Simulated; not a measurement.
# Magnetic state of Gd2BiO2 from several starts, part 2 of 2

Wanted: the moments of Gd2BiO2 and the energy of each order that was tried.

Plane-wave spin-polarised DFT; first run at PBE with U = 6 eV on Gd f; each input names its own settings.

So far. Step 4 (Run 3 (antiferro q=(1/2,1/2,1/2) +−−+)): The run ends antiferromagnetic, with moments up to 6.85 μB, 0.665 meV an atom below the first run in free energy. Step 5 (Start 4: antiferro +−): The run ends antiferromagnetic, with moments up to 6.85 μB, 1.57 meV an atom below the first run in free energy.

In doubt: couplings from runs with rigid moments are approximate, which bears on exchange couplings and what follows from them.

## 6. Run 5 (antiferro q=(0,0,1/2) +−−+)

Level of this step: PBE with U = 6 eV on Gd f; plane-wave spin-polarised DFT, collinear, PAW, self-consistent single point; PAW set soft_1.

The cell is doubled to 10 atoms to hold this order.

Input file input.yaml:

```yaml
crystal:
  lattice:
    - [-1.95599604, 1.95599604, 6.81515531]
    - [1.95599604, -1.95599604, 6.81515531]
    - [3.91199208, 3.91199208, -13.63031062]
  atoms:
    - { symbol: Gd, position: [0.66636983, 0.66636983, 0.0], spin: 7.0 }
    - { symbol: Gd, position: [0.66636983, 0.66636983, 0.5], spin: -7.0 }
    - { symbol: Gd, position: [0.33363017, 0.33363017, 0.0], spin: -7.0 }
    - { symbol: Gd, position: [0.33363017, 0.33363017, 0.5], spin: 7.0 }
    - { symbol: Bi, position: [0.0, 0.0, 0.0] }
    - { symbol: Bi, position: [0.0, 0.0, 0.5] }
    - { symbol: O, position: [0.75, 0.25, 0.25] }
    - { symbol: O, position: [0.75, 0.25, 0.75] }
    - { symbol: O, position: [0.25, 0.75, 0.25] }
    - { symbol: O, position: [0.25, 0.75, 0.75] }
magnetization:
  spin_polarized: true
kpoints:
  mp_grid: { grid: [8, 8, 4] }
hamiltonian:
  xc: pbe
  hubbard:
    sites: [{ species: Gd, l: f, u_eff: 6.0 }]
    projectors: ortho-atomic
  pseudopotentials: { kind: paw, paw: { folder: soft_1 } }
scf:
  occupations: { method: fermi_dirac, width: 0.05 }
  lower_state_search: "off"
checkpoint:
  write: ground.run
  compress: false
  write_wavefunctions: false
  write_every: 100000
```

Run with:

```console
$ dft run input.yaml --threads 4 --pin off --max-ram 8192MiB --backend cpu --events-out ev --progress --plain --runs-dir out
```

Numbers of over 12 decimals in the logs are rounded to 6 here.

Output:

```text
[...]
Crystal: 10 atoms, lattice volume = 208.594 Å³
Basis set: ecut = 420 eV, 4069 PW (Γ), FFT grids on a1+a2+a3, a2, −a1+a2
Bands: 93, of which v1, the nominal top of the filled ones, is band 63 counted from 1 (62 counted from 0)
Symmetry: 8 space group operations
[...]
k-points: 55 of 256
[...]
Starting moments: Σ|m| = 28 μB on 4 of 10 sites
[...]
Free energy (F): -64413.991576 eV
[...]
Internal energy: -64413.969931 eV  (E = F + TS)
E sigma→0 (E₀):  -64413.980754 eV
Entropy (-TS):   -0.021644 eV (-2.164 meV/atom)
Fermi energy:    12.313849 eV
[...]
Occupation matrices written to <dir>
[key lines of the parts left out:]
SCF converged after 15 iterations
Magnetization: 0.0000 μB (63.0000 up, 63.0000 down)
```

It took 8.6 s on 4 threads of AMD EPYC 9B45 (Zen 5), shared host; peak memory 2 GiB.

The run ends antiferromagnetic, with moments up to 6.85 μB, 1.78 meV an atom below the first run in free energy.

## 7. Start 6: antiferro q=(0,1/2,0) +−+−

The cell is doubled to 10 atoms to hold this order.

This run holds the same structure in another cell (b 7.355 → 14.710 Å, c 14.710 → 7.355 Å).

input.yaml, the sections that differ from step 6:

```yaml
crystal:
  lattice:
    - [-1.95599604, 1.95599604, 6.81515531]
    - [3.91199208, -3.91199208, 13.63031062]
    - [1.95599604, 1.95599604, -6.81515531]
  atoms:
    - { symbol: Gd, position: [0.66636983, 0.333184915, 0.0], spin: 7.0 }
    - { symbol: Gd, position: [0.66636983, 0.833184915, 0.0], spin: -7.0 }
    - { symbol: Gd, position: [0.33363017, 0.166815085, 0.0], spin: 7.0 }
    - { symbol: Gd, position: [0.33363017, 0.666815085, 0.0], spin: -7.0 }
    - { symbol: Bi, position: [0.0, 0.0, 0.0] }
    - { symbol: Bi, position: [0.0, 0.5, 0.0] }
    - { symbol: O, position: [0.75, 0.125, 0.5] }
    - { symbol: O, position: [0.75, 0.625, 0.5] }
    - { symbol: O, position: [0.25, 0.375, 0.5] }
    - { symbol: O, position: [0.25, 0.875, 0.5] }
kpoints:
  mp_grid: { grid: [8, 4, 8] }
# magnetization, hamiltonian, scf, checkpoint: as in step 6
```

Output:

```text
[...]
Crystal: 10 atoms, lattice volume = 208.594 Å³
Basis set: ecut = 420 eV, 4075 PW (Γ), FFT grids on a1+a3, a2+2a3, a3
Bands: 93, of which v1, the nominal top of the filled ones, is band 63 counted from 1 (62 counted from 0)
Symmetry: 4 space group operations
[...]
k-points: 78 of 256
[...]
Starting moments: Σ|m| = 28 μB on 4 of 10 sites
[...]
Free energy (F): -64413.986919 eV
[...]
Internal energy: -64413.965370 eV  (E = F + TS)
E sigma→0 (E₀):  -64413.976144 eV
Entropy (-TS):   -0.021549 eV (-2.155 meV/atom)
Fermi energy:    12.317674 eV
[...]
Occupation matrices written to <dir>
[key lines of the parts left out:]
SCF converged after 15 iterations
Magnetization: 0.0000 μB (63.0000 up, 63.0000 down)
```

The job ended after 12 s (4 threads; peak memory 2.5 GiB).

The run ends antiferromagnetic, with moments up to 6.85 μB, 1.32 meV an atom below the first run in free energy.

## 8. Ranking

Lowest of the starts tried; no proof of the ground state. Ranking, by row:

| typed order | final state | order kept | energy over the lowest (meV an atom) | energy (meV a magnetic atom) | largest moment (μB) | net moment (μB a cell) | atoms |
| --- | --- | --- | --- | --- | --- | --- | --- |
| antiferro q=(0,0,1/2) +--+ | antiferromagnetic | yes | 0 | 0 | 6.852 | 0 | 10 |
| antiferro +- | antiferromagnetic | yes | 0.212 | 0.529 | 6.852 | 0 | 5 |
| antiferro q=(0,1/2,0) +-+- | antiferromagnetic | yes | 0.466 | 1.164 | 6.851 | 0 | 10 |
| antiferro q=(0,0,1/2) +-+- | antiferromagnetic | yes | 0.929 | 2.322 | 6.849 | 0 | 10 |
| antiferro q=(1/2,1/2,1/2) +--+ | antiferromagnetic | yes | 1.12 | 2.8 | 6.851 | 0 | 10 |
| ferro ++ | ferromagnetic | yes | 1.785 | 4.462 | 6.847 | 14.03 | 5 |

## 9. Check by the couplings

Couplings from a run on the lowest state (rigid moments), the nearest shells, then any above a tenth of the largest J:

| pair | distance (Å) | mean J (meV) | range within the shell (meV) |
| --- | --- | --- | --- |
| Gd–Gd | 3.58 | -0.289 | 0 |
| Gd–Gd | 3.91 | -0.180 | 0 |
| Gd–Gd | 4.54 | -0.0978 | 0 |
| Gd–Gd | 5.53 | 0.0108 | 0 |
| Gd–Gd | 5.99 | 0.0167 | 0 |
| Gd–Gd | 6.59 | -0.00180 | 0 |
| Gd–Gd | 7.15 | -0.164 | 0 |
| Gd–Gd | 7.36 | 0.00495 | 0 |

With E = −Σ J e·e over ordered pairs, summed pair by pair out to 10.65 Å, the orders cost (meV a magnetic atom):

| typed order | self-consistent | from the couplings |
| --- | --- | --- |
| antiferro q=(0,0,1/2) +--+ | 0.0 | 0.0 |
| antiferro +- | 0.5 | 0.4 |
| antiferro q=(0,1/2,0) +-+- | 1.2 | 1.1 |
| antiferro q=(0,0,1/2) +-+- | 2.3 | 1.7 |
| antiferro q=(1/2,1/2,1/2) +--+ | 2.8 | 2.7 |
| ferro ++ | 4.5 | 4.1 |

## 10. Results

```json
{
  "lowest state found": "antiferromagnetic (typed antiferro q=(0,0,1/2) +−−+)",
  "largest site moment in that state": "6.85 μB",
  "net moment a cell in that state": "0 μB",
  "next state": "antiferromagnetic, 0.529 meV a magnetic atom higher"
}
```

Of the runs that finished, the antiferromagnetic state from the start «antiferro q=(0,0,1/2) +−−+» lies lowest, with moments up to 6.85 μB, 0.53 meV a magnetic atom below the next, another antiferromagnetic state. The two lowest states lie so close that the mesh, the functional or spin–orbit coupling could swap them. The moments on Gd change by no more than 1 % between the orders, so they keep their size. The couplings rank the orders as the self-consistent runs do; the largest miss is 0.573 meV, on an order at 2.32 meV.

Caveats: Only free energies at a smearing of 0.05 eV are compared; with states at the Fermi level the differences shift at zero width. Only 6 distinct end states were reached, which is no proof of the ground state: further patterns and wavevectors are not in the ranking. The cell is a computed entry of a database, at its computed volume; whether it is the phase that this substance takes at low temperature was not checked, so the results belong to this structure alone. The program's own search for lower states was off in the run that this rests on. The 4f shell is half filled, so it carries no orbital moment to first order.

[Logs and program files are shortened in this print: banners, set-up blocks, solver, clock and traceback lines can be left out without a mark of their own.]

[Logs are printed without paths, hosts, clocks, repeated set-up lines and the standing remarks that a program may print on its own settings, such as how far it seeks lower states.]

[Hosts, paths, dates, database ids (printed as entryN), source tags and the programs' standing remarks are cut or masked in the printed files.]

[Where a cell is said to come from a database of computed structures, the database is the Materials Project.]
